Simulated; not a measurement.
**Simulated XPS, UPS and emission spectra of CmPd3**

What would valence photoemission of CmPd3 look like, and what sets its shape?

Main program and level: unnamed code; DFT, PBEsol, plane-wave PAW, default files, scalar-relativistic, in the first sound run; inputs show where later runs differ.

In doubt: an open 5f shell, unless half filled, can sit in one of many states, so energies may not be the lowest and differences between runs may mislead.

**1. Starting point**

It takes space group Pm-3m (No. 221, cubic). Conventional cell: a = 4.147 Å, b = 4.147 Å, c = 4.147 Å, α = 90.00°, β = 90.00°, γ = 90.00°. Nearest to Cm lie 12 Pd at 2.93 Å. Nearest to Pd lie 8 Pd at 2.93 Å and 4 Cm at 2.93 Å. Farther neighbours are not listed.

**2. Self-consistent run, DOS and bands**

First the ground state, then the DOS by atom and shell, which the cross sections turn into spectra. The DOS is taken on a denser mesh than the density.

Contents of input.yaml:

```yaml
crystal:
  lattice:
    - [4.147, 0.0, 0.0]
    - [0.0, 4.147, 0.0]
    - [0.0, 0.0, 4.147]
  atoms:
    - { symbol: Cm, position: [0.0, 0.0, 0.0], spin: 7.0 }
    - { symbol: Pd, position: [0.5, 0.5, 0.0] }
    - { symbol: Pd, position: [0.5, 0.0, 0.5] }
    - { symbol: Pd, position: [0.0, 0.5, 0.5] }
magnetization:
  spin_polarized: true
kpoints:
  mp_grid: { grid: [8, 8, 8] }
  band_path:
    path:
      - [[0.0, 0.0, 0.0], [0.0, 0.5, 0.0], [0.5, 0.5, 0.0], [0.0, 0.0, 0.0], [0.5, 0.5, 0.5], [0.0, 0.5, 0.0]]
      - [[0.5, 0.5, 0.5], [0.5, 0.5, 0.0]]
    npoints: 15
scf:
  occupations: { method: fermi_dirac, width: 0.05 }
  n_extra_bands: 12
hamiltonian:
  xc: pbesol
  pseudopotentials: { kind: paw }
output:
  forces: true
  stress: true
  dos:
    projected: true
    de: 0.05
    e_range: [-30, 12]
    nscf_kmesh: { grid: [14, 14, 14] }
  fatbands: true
  write_density: true
  write_potential: true
  elf: true
  volumetric_format: npy
```

Launch:

```console
dft run input.yaml --threads 4 --pin off --max-ram 8192MiB --backend cpu --events-out ev --progress --plain --runs-dir out
```

Numbers of over 12 decimals in the logs are rounded to 6 here.

The program printed:

```text
Cm: projections on atomic orbitals take those of the free atom [Xe 4f14 5d10] 5f7 6s2 6p6 6d1 7s2, of charge +0.00 (hamiltonian.pseudopotentials.projection_atoms); the dataset's partial waves leave at most 1.5e-4 of an orbital's norm unspanned inside its sphere
scf.n_extra_bands = 12 over 36 filled bands (N_el = 72.0): the run solves 48 bands
Engine: dft, aarch64-unknown-linux-gnu
Pseudopotentials: kind: paw
Pseudopotential: Cm, paw, valence charge 18, recommended cutoff 420 eV (normal), Cm.paw
Pseudopotential: Pd, paw, valence charge 18, recommended cutoff 420 eV (normal), Pd.paw
Functional definition: PBEsol
  exchange = pbesol_x
  correlation = pbesol_c
Crystal: 4 atoms, lattice volume = 71.318 Å³
Basis set: ecut = 420 eV, 1365 PW (Γ), exchange–correlation on 60×60×60 points (8 copies of the dense FFT grid, shifted against one another)
Bands: 48, of which v1, the nominal top of the filled ones, is band 36 counted from 1 (35 counted from 0)
Symmetry: 48 space group operations
Space group: Pm-3m (ITA 221), of the structure as read, at distance tolerance 4.1e-5 Å
Magnetic group: BNS 221.92 (UNI 1594), of the structure as read, at distance tolerance 4.1e-5 Å
k-points: 35 of 512
Non-local potential: Cm, projectors of the file, l = 0: 3, l = 1: 2, l = 2: 2, l = 3: 3
Non-local potential: Pd, projectors of the file, l = 0: 2, l = 1: 2, l = 2: 2, l = 3: 1
PAW form: soft (Blöchl's): semilocal exchange-correlation on the pseudo side does not see the compensation charge
PAW frozen core: Cm, regenerated for the run's functional, and the local potential with it (the file was generated under x = pbe(κ = 0.804, μ = 0.219515), c = pbe(β = 0.066725))
PAW frozen core: Pd, regenerated for the run's functional, and the local potential with it (the file was generated under x = pbe(κ = 0.804, μ = 0.219515), c = pbe(β = 0.066725))
PAW one-centre angular grid: Cm, 590 points (default); XC on 64 Gauss nodes
PAW one-centre angular grid: Pd, 590 points (default); XC on 64 Gauss nodes
Initial density: superposition of atomic densities (chi_scale 0.1, normalization cell, long waves kept (reshape's long-wave potential 0.00 eV rms))
Starting moments: Σ|m| = 7 μB on 1 of 4 sites
Initial wavefunctions: pseudopotential atomic-orbital guess
Functional: x = pbesol(κ = 0.804, μ = 0.123457), c = pbesol(β = 0.046)
SCF iter   1: F=—  HF=-36735.066509 eV  |F-HF|=—  |Δ(HF+E_count)|=         —  Δρ=1.75e-1 (↑1.70e-1 ↓1.75e-1)  dr2=1.41e2  dr2_m=5.43e-2  M=7.008 μB ∫|m|=7.086 μB  β_m=0.30  ethr=3.10e-3  ⟨swp⟩=5.8  Hψ=10922  notcnv=0
Mixer restart at iter 1: flushing history
preconditioner: auto → Kerker (q_TF=auto, 2.733 Å⁻¹)  [metal: Δε(μ)=0.010 eV  Ē_g=8.504 eV  σ=0.050 eV  W_gap=0.05  n_scr=26 (ndim 8)  ℏωp=29.8 eV  f_vac=0.000  D(μ)=3.20/eV (n_scr^D=26)]
spin=Collinear: Kerker preconditioning applied to the charge; magnetization (m = ρ↑ − ρ↓) channel mixes plain (no charge-response kernel on spin).
SCF iter   2: F=—  HF=-36718.666632 eV  |F-HF|=—  |Δ(HF+E_count)|=    1.64e1  Δρ=5.28e-2 (↑4.72e-2 ↓5.28e-2)  dr2=1.33e1  dr2_m=1.28e-2  M=6.973 μB ∫|m|=6.978 μB  β_m=0.36  ethr=3.10e-3  ⟨swp⟩=3.2  Hψ=7862  notcnv=0  defer=73
SCF iter   3: F=—  HF=-36716.891563 eV  |F-HF|=—  |Δ(HF+E_count)|=    1.78e0  Δρ=1.77e-2 (↑1.76e-2 ↓1.77e-2)  dr2=9.15e-1  dr2_m=3.76e-3  M=7.001 μB ∫|m|=7.007 μB  β_m=0.66  ethr=3.10e-3  ⟨swp⟩=2.0  Hψ=5905  notcnv=0  defer=167
SCF iter   4: F=—  HF=-36716.745840 eV  |F-HF|=—  |Δ(HF+E_count)|=   1.46e-1  Δρ=5.26e-3 (↑4.87e-3 ↓5.26e-3)  dr2=5.31e-2  dr2_m=3.59e-4  M=6.997 μB ∫|m|=7.010 μB  β_m=0.62  ethr=1.27e-3  ⟨swp⟩=2.2  Hψ=6772  notcnv=0  defer=187
SCF iter   5: F=—  HF=-36716.780420 eV  |F-HF|=—  |Δ(HF+E_count)|=   3.46e-2  Δρ=4.53e-3 (↑1.87e-3 ↓4.53e-3)  dr2=2.56e-2  dr2_m=2.53e-3  M=6.992 μB ∫|m|=7.009 μB  β_m=0.81  ethr=7.38e-5  ⟨swp⟩=2.0  Hψ=5768  notcnv=0  defer=202
SCF iter   6: F=—  HF=-36716.812391 eV  |F-HF|=—  |Δ(HF+E_count)|=   3.20e-2  Δρ=2.12e-3 (↑8.46e-4 ↓2.12e-3)  dr2=6.81e-3  dr2_m=3.87e-4  M=6.984 μB ∫|m|=7.002 μB  β_m=0.91  ethr=3.56e-5  ⟨swp⟩=2.0  Hψ=5608  notcnv=0  defer=202
SCF iter   7: F=—  HF=-36716.814900 eV  |F-HF|=—  |Δ(HF+E_count)|=   2.51e-3  Δρ=4.48e-4 (↑4.48e-4 ↓3.34e-4)  dr2=4.41e-4  dr2_m=3.05e-5  M=6.981 μB ∫|m|=6.999 μB  β_m=0.92  ethr=9.45e-6  ⟨swp⟩=2.0  Hψ=6266  notcnv=0  defer=199
SCF iter   8: F=—  HF=-36716.814984 eV  |F-HF|=—  |Δ(HF+E_count)|=   8.39e-5  Δρ=2.72e-4 (↑2.72e-4 ↓1.75e-4)  dr2=8.99e-5  dr2_m=5.84e-6  M=6.982 μB ∫|m|=6.999 μB  β_m=0.96  ethr=6.12e-7  ⟨swp⟩=1.8  Hψ=4360  notcnv=0  defer=199
SCF iter   9: F=—  HF=-36716.814969 eV  |F-HF|=—  |Δ(HF+E_count)|=   1.43e-5  Δρ=6.53e-5 (↑6.53e-5 ↓5.11e-5)  dr2=1.07e-5  dr2_m=2.64e-7  M=6.982 μB ∫|m|=6.999 μB  β_m=0.98  ethr=1.25e-7  ⟨swp⟩=1.7  Hψ=4007  notcnv=0  defer=199
SCF iter  10: F=—  HF=-36716.814966 eV  |F-HF|=—  |Δ(HF+E_count)|=   3.72e-6  Δρ=9.75e-6 (↑9.75e-6 ↓9.51e-6)  dr2=3.52e-7  dr2_m=4.25e-9  M=6.982 μB ∫|m|=6.999 μB  β_m=0.99  ethr=1.49e-8  ⟨swp⟩=2.1  Hψ=4970  notcnv=0  defer=199
SCF iter  11: F=—  HF=-36716.814966 eV  |F-HF|=—  |Δ(HF+E_count)|=   7.27e-8  Δρ=4.64e-6 (↑1.69e-6 ↓4.64e-6)  dr2=4.02e-8  dr2_m=3.26e-9  M=6.982 μB ∫|m|=6.999 μB  β_m=0.99  ethr=4.89e-10  ⟨swp⟩=2.0  Hψ=4776  notcnv=0  defer=199
SCF iter  12: F=-36716.814966 eV  HF=-36716.814966 eV  |F-HF|=1.20e-9  |Δ(HF+E_count)|=   3.49e-8  Δρ=7.13e-7 (↑6.28e-7 ↓7.13e-7)  dr2=1.80e-9  dr2_m=2.86e-11  M=6.982 μB ∫|m|=6.999 μB  ethr=5.59e-11  ⟨swp⟩=10.9  Hψ=19505  notcnv=0
SCF 1 converged in 12 iterations: F = -36716.814966 eV  dr2 = 1.80e-9
  greatest PAW one-centre occupation: 0.999 electrons in one spin orbital (limit 2), on the Pd atom at site 3 (counted from 0), in its partial waves of l = 0
NSCF: frozen V_eff on 92 k-points
NSCF: frozen V_eff on 120 k-points
SCF converged after 12 iterations
Magnetization: 6.9816 μB (39.4908 up, 32.5092 down)
Absolute magnetization: 6.9988 μB (∫|ρ↑−ρ↓|, with the PAW one-centre terms)
Spin contamination: 0.0537 ħ² per cell (⟨S²⟩ above its minimum at these occupations)
Per-site moments (μB) at R_I (Å): [(6.629583, 1.209603), (0.042770, 1.209603), (0.042770, 1.209603), (0.042770, 1.209603)]
Free energy (F): -36716.814966 eV
Harris-Foulkes:  -36716.814966 eV  (|F-HF|=1.20e-9)
Internal energy: -36716.802584 eV  (E = F + TS)
E sigma→0 (E₀):  -36716.808775 eV
Entropy (-TS):   -0.012382 eV (-3.095 meV/atom)
Fermi energy:    18.303767 eV
--- Per-component energies (eV) ---
  E_band       = -376.660896
  E_kinetic    = 1904.534638
  E_local      = -7187.393952  (includes V_loc(G=0)·N_el)
  E_nonlocal   = 1441.252792
  E_hartree    = 2882.005060
  E_xc         = -679.595576
  E_vxc        = -827.569175  (∫ρ·V_xc dr)
  E_paw        = -24762.582208  (= ΣΔE_a)
  E_vpaw       = -1471.494713  (= ΣTr[D̂ρ^β])
  E_aug_tail   = 0.000645  (compensation charges beyond the density's cutoff)
  E_ewald      = -10316.183194
  E_core_change = 1.159211  (= ΣΔE_core)
  E_smearing   = -0.012382  (= −TS)
  E_closure    = 0.000000  (closes the sum)
  Σ components = -36716.814966   (vs F -36716.814966, Δ=0.00e0)
--- Forces (eV/Å), atoms counted from 1 ---
  atom   1  Cm    -0.00000000     0.00000000    -0.00000000
  atom   2  Pd     0.00000000    -0.00000000     0.00000000
  atom   3  Pd     0.00000000    -0.00000000    -0.00000000
  atom   4  Pd     0.00000000    -0.00000000    -0.00000000
  max |Σ_I F_I| component: 6.81e-29 eV/Å
--- Stress (GPa, compression-positive) ---
       -5.656690       0.000000       0.000000
        0.000000      -5.656690       0.000000
        0.000000       0.000000      -5.656690
  P = ⅓ Tr σ = -5.6567 GPa (-56.567 kbar)
--- Band table (eV; the first three rows and the last of 70) ---
  k-point 0 ↑: bands = [... 32 lower, 16.5610, 17.3758, 17.3758, 17.8420, 18.2773, 18.2773, 18.2773, 22.0359, ... 8 higher]
  k-point 1 ↑: bands = [... 32 lower, 16.6382, 17.3108, 17.4471, 17.7720, 18.0496, 18.0496, 18.2776, 20.9203, ... 8 higher]
  k-point 2 ↑: bands = [... 32 lower, 16.9047, 17.1551, 17.5265, 17.5364, 17.5364, 17.6612, 18.2783, 19.3954, ... 8 higher]
  k-point 34 ↓: bands = [... 32 lower, 20.0049, 20.0049, 20.0049, 20.2972, 20.2972, 20.2972, 21.0355, 21.2430, ... 8 higher]
```

Elapsed: 20 s, on 4 threads of Arm Neoverse V2, shared host; peak memory 0.69 GiB.

In the SCF lines HF is the Harris–Foulkes energy and dr2 the Hartree energy of the density residual, in eV; the loop may stop once dr2 is under the threshold and the program's other checks hold. Hψ counts applications of the Hamiltonian.

This step gave:

- free energy: -36716.8150 eV
- energy at zero smearing: -36716.8088 eV
- smearing term TS: 0.01238 eV
- Fermi energy: 18.30 eV
- magnetization: 6.982 μB
- absolute magnetization: 6.999 μB
- site moments: 6.630, 0.04277, 0.04277, 0.04277 μB
- symmetry operations: 48
- pressure: -5.657 GPa
- zero of energy: Fermi level
- share of occupied states in no projected shell: 0.015 of the occupied states in the window
- DOS at the Fermi level: 1.315 states/eV/cell

Electronic bands along the path, in eV, zero at the Fermi level; # counts the bands kept:

```
          point  up #21  up #22  up #23  up #24  down #14  down #15  down #16  down #17
              Γ   -0.06   -0.06   -0.06    3.70     -0.03     -0.03     -0.03      1.68
0.53 of the way   -0.83   -0.67   -0.06    0.86     -1.05     -0.80     -0.03      0.57
              X   -0.91   -0.84   -0.49   -0.06     -1.34     -1.30     -0.86     -0.03
0.47 of the way   -0.79   -0.75   -0.63   -0.59     -1.47     -1.15     -0.81     -0.59
              M   -1.07   -1.07   -1.06   -0.51     -1.68     -1.68     -1.21     -0.62
0.47 of the way   -0.96   -0.77   -0.51    0.35     -1.29     -1.03     -0.53      0.29
              Γ   -0.06   -0.06   -0.06    3.70     -0.03     -0.03     -0.03      1.68
0.47 of the way   -0.76   -0.76   -0.28    0.63     -1.32     -1.32     -0.25      0.65
              R   -0.37   -0.37    1.19    2.61     -0.34     -0.34      0.26      1.67
0.47 of the way   -1.07   -0.85   -0.46   -0.13     -1.37     -1.21     -0.44      0.01
              X   -0.91   -0.84   -0.49   -0.06     -1.34     -1.30     -0.86     -0.03
      jump to R   -0.37   -0.37    1.19    2.61     -0.34     -0.34      0.26      1.67
0.47 of the way   -0.97   -0.67   -0.43    0.68     -0.95     -0.95     -0.64      1.02
              M   -1.07   -1.07   -1.06   -0.51     -1.68     -1.68     -1.21     -0.62
```

Of the projections kept (Cm s, Cm d, Cm f, Pd d, not projected), the largest for each band there; the rest of the weight can lie on other orbitals:

```
point     up #21              up #22              up #23     up #24   down #14            down #15            down #16   down #17
    Γ  Pd d 1.00           Pd d 1.00           Pd d 1.00  Cm d 0.67  Pd d 1.00           Pd d 1.00           Pd d 1.00  Cm f 0.89
    X  Pd d 0.58  not projected 0.39           Pd d 0.76  Pd d 1.00  Pd d 0.79  not projected 0.67           Pd d 0.98  Pd d 1.00
    M  Pd d 0.53           Pd d 0.53           Cm d 0.65  Pd d 0.55  Pd d 0.94           Pd d 0.94           Pd d 1.00  Cm d 0.62
    Γ  Pd d 1.00           Pd d 1.00           Pd d 1.00  Cm d 0.67  Pd d 1.00           Pd d 1.00           Pd d 1.00  Cm f 0.89
    R  Pd d 1.00           Pd d 1.00  not projected 0.95  Cm d 0.55  Pd d 1.00           Pd d 1.00  not projected 0.66  Cm f 0.87
    X  Pd d 0.58  not projected 0.39           Pd d 0.76  Pd d 1.00  Pd d 0.79  not projected 0.67           Pd d 0.98  Pd d 1.00
```

The DOS has structure finer than the step of the table below, so its rows give means over 1 eV, whole bins alone (the curve runs from -22.4 to 8.32 eV). Peaks (eV: height): total -2.3: 14.9, -1.9: 17.1, -1.5: 18.7, 2.1: 22.9; Pd 4d -3.7: 9.69, -2.3: 9.86, -2.0: 11.6; Cm 5f -1.5: 9.26, 2.1: 20.5; Cm 6d -3.8: 1.22, -2.0: 0.959, 3.1: 2.66, 6.5: 0.915; Cm 7s -4.2: 0.565, -0.5: 0.271, 6.7: 0.245, 7.6: 0.179.

* holds the states left over by the projection beside any projected weight of its own, shared among the starred shells. DOS against E, zero at the Fermi level; means over each step; 7 of 9 lines; values in states/eV/cell:

```
E (eV)  total    Pd 4d    Cm 5f    Cm 6d    Cm 7s   Pd 5p*   Cm 7p*
   -21   3.00   0.0487   1.0e-4   0.0126  0.00560  0.00125        0
   -20      0        0        0        0        0        0        0
   -19      0        0        0        0        0        0        0
   -18   3.00   0.0662   1.5e-4   0.0171  0.00828  0.00129        0
   -17      0        0        0        0        0        0        0
   -16      0        0        0        0        0        0        0
   -15      0        0        0        0        0        0        0
   -14      0        0        0        0        0        0        0
   -13      0        0        0        0        0        0        0
   -12      0        0        0        0        0        0        0
   -11      0        0        0        0        0        0        0
   -10      0        0        0        0        0        0        0
    -9      0        0        0        0        0        0        0
    -8      0        0        0        0        0        0        0
    -7      0        0        0        0        0        0        0
    -6  0.126  0.00134        0  0.00263    0.109  0.00349  0.00170
    -5  0.482   0.0668  0.00115   0.0559    0.308   0.0217  0.00951
    -4   6.77     5.08    0.192    0.859    0.427    0.106   0.0529
    -3   7.73     6.32    0.696    0.501   0.0550   0.0845   0.0637
    -2   13.6     8.93     3.73    0.608   0.0922    0.149    0.113
    -1   9.08     5.87     2.51    0.383   0.0980    0.143   0.0600
     0   2.64     1.72    0.115    0.401    0.229    0.124   0.0426
     1  0.426   0.0444   0.0789    0.131   0.0684   0.0759   0.0272
     2   8.20    0.544     6.24    0.685   0.0383    0.515    0.173
     3   4.23    0.655    0.263     2.29   0.0663    0.703    0.237
     4   1.71    0.220   0.0588     1.13   0.0104    0.216   0.0716
     5   1.05   0.0906   0.0192    0.613   0.0549    0.203   0.0676
     6   1.33   0.0879  0.00964    0.671   0.0812    0.360    0.120
     7   1.71   0.0789  0.00811    0.601    0.116    0.673    0.225
```

This run's widths, added to any smearing of the DOS itself: Gaussian 0.35 eV, Lorentzian 0.05 eV plus 0.05 an eV of depth. Intensity against binding energy, zero at the Fermi level; values in % of the maximum within 13 eV:

```
binding energy (eV)  21.2 eV  60 eV  1486.7 eV  2150 eV  9251.7 eV
                  0     14.7   9.87       7.37     7.07       9.31
                  2     98.8   93.8       83.5     81.7       81.1
                  4     52.9   34.4       24.0     22.6       29.4
                  6     1.09  0.761      0.623    0.634       1.87
                  8    0.315  0.276      0.218    0.227      0.749
                 10    0.157  0.174      0.138    0.159      0.888
                 12        -  0.159      0.125    0.163       1.35
                 14        -  0.217      0.168    0.249       2.60
                 16        -  0.551      0.423    0.674       7.92
                 18        -   7.52       5.75     9.42        115
                 20        -   3.47       2.65     4.35       53.2
                 22        -   1.47       1.13     1.84       22.4
```

Maxima picked by a test of local sharpness, so broad peaks and shoulders can be missing; peaks within 0.45 eV of a curve's cut are left out. Valence peaks, by row:

```
photon energy (eV)  binding energy (eV)  height (% of the maximum within 13 eV)  main shell  its share (%)
              21.2                  3.6                                   76.97       Pd 4d          80.98
              21.2                 1.95                                     100       Pd 4d          79.97
                60                20.75                                   7.657       Cm 6p          97.07
                60                 18.2                                   8.444       Cm 6p          96.15
                60                 3.55                                    54.9       Pd 4d          90.93
                60                 1.55                                     100       Pd 4d          53.58
              1487                20.75                                   5.864       Cm 6p          97.39
              1487                 18.2                                   6.459       Cm 6p          96.57
              1487                 3.55                                   38.64       Pd 4d          82.59
              1487                 1.55                                     100       Cm 5f          64.86
              2150                20.75                                   9.637       Cm 6p           98.5
              2150                 18.2                                   10.58       Cm 6p          98.02
              2150                 3.55                                   36.01       Pd 4d          78.58
              2150                 1.55                                     100       Cm 5f          68.28
              9252                20.75                                   118.1       Cm 6p          99.82
              9252                 18.2                                     129       Cm 6p          99.76
              9252                 3.65                                   39.38       Pd 4d          53.19
              9252                  1.5                                     100       Cm 5f          70.18
```

Shapes are the site's partial DOS without matrix elements, which overweights lines from ligand s bands. The intensity, Pd L-beta2 by emission energy less the core level's binding energy, zero at the Fermi level; read off at these points:

emission energy less the core level's binding energy (eV), intensity, Pd L-beta2 (% of the unpolarised maximum) and a bar:
```
      -22        0.7 
      -21        0.9 
      -20        1.0 
      -19        1.1 
      -18        1.2 
      -17        1.2 
      -16        1.3 
      -15        1.4 
      -14        1.6 
      -13        2.0 
      -12        2.4 
      -11        3.0 #
      -10        3.8 #
       -9        5.1 #
       -8        7.1 ##
       -7       10.7 ###
       -6       17.9 #####
       -5       34.2 ##########
       -4       65.7 ####################
       -3       91.4 ###########################
       -2       99.8 ##############################
       -1       81.7 #########################
        0       48.1 ##############
        1       23.7 #######
```

Spin density in the ac plane at fractional y = 0.000, with atoms of Cm and Pd within 0.2 Å of it.

Values in units of 1e0 e/Å³, 14 rows by 14 columns, each cell a mean:
```
6.9 4.4 1.2 0.3 0.1 0.0 0.0 0.0 0.0 0.0 0.1 0.5 2.2 5.3
2.9 1.9 0.6 0.2 0.0 0.0 0.0 0.0 0.0 0.0 0.1 0.3 1.0 2.2
0.6 0.4 0.2 0.1 0.0 0.0 0.0 0.0 0.0 0.0 0.0 0.1 0.3 0.5
0.1 0.1 0.1 0.0 0.0 0.0 0.0 0.0 0.0 0.0 0.0 0.0 0.1 0.1
0.0 0.0 0.0 0.0 0.0 0.0 0.0 0.0 0.0 0.0 0.0 0.0 0.0 0.0
0.0 0.0 0.0 0.0 0.0 0.0 0.0 0.0 0.0 0.0 0.0 0.0 0.0 0.0
0.0 0.0 0.0 0.0 0.0 0.0 0.0 0.0 0.0 0.0 0.0 0.0 0.0 0.0
0.0 0.0 0.0 0.0 0.0 0.0 0.0 0.0 0.0 0.0 0.0 0.0 0.0 0.0
0.0 0.0 0.0 0.0 0.0 0.0 0.0 0.0 0.0 0.0 0.0 0.0 0.0 0.0
0.1 0.1 0.0 0.0 0.0 0.0 0.0 0.0 0.0 0.0 0.0 0.0 0.0 0.1
0.4 0.3 0.1 0.0 0.0 0.0 0.0 0.0 0.0 0.0 0.0 0.1 0.2 0.3
1.6 1.1 0.4 0.1 0.0 0.0 0.0 0.0 0.0 0.0 0.1 0.2 0.6 1.2
5.8 3.7 1.1 0.3 0.1 0.0 0.0 0.0 0.0 0.0 0.1 0.4 1.9 4.4
9.1 5.8 1.6 0.4 0.1 0.0 0.0 0.0 0.0 0.0 0.1 0.6 2.9 6.9
```
Columns run along a (4.1 Å), rows up along c (4.1 Å). Atoms in or near the plane, at fractional coordinates: Cm at (0.00, 0.00), Pd at (0.50, 0.50).

(Part 1 of 5 ends here.)

[Logs are printed without paths, hosts, clocks, repeated set-up lines and the standing remarks that a program may print on its own settings, such as how far it seeks lower states.]

[Hosts, paths, dates, database ids (printed as entryN), source tags and the programs' standing remarks are cut or masked in the printed files.]

[Maps of the electrostatic potential energy from the program leave out the sawtooth potential of an applied field or a dipole correction, so their vacuum need not be flat; work functions include it.]

[Peak lists hold at most the 14 tallest peaks of each spectrum; further lines can be left out.]
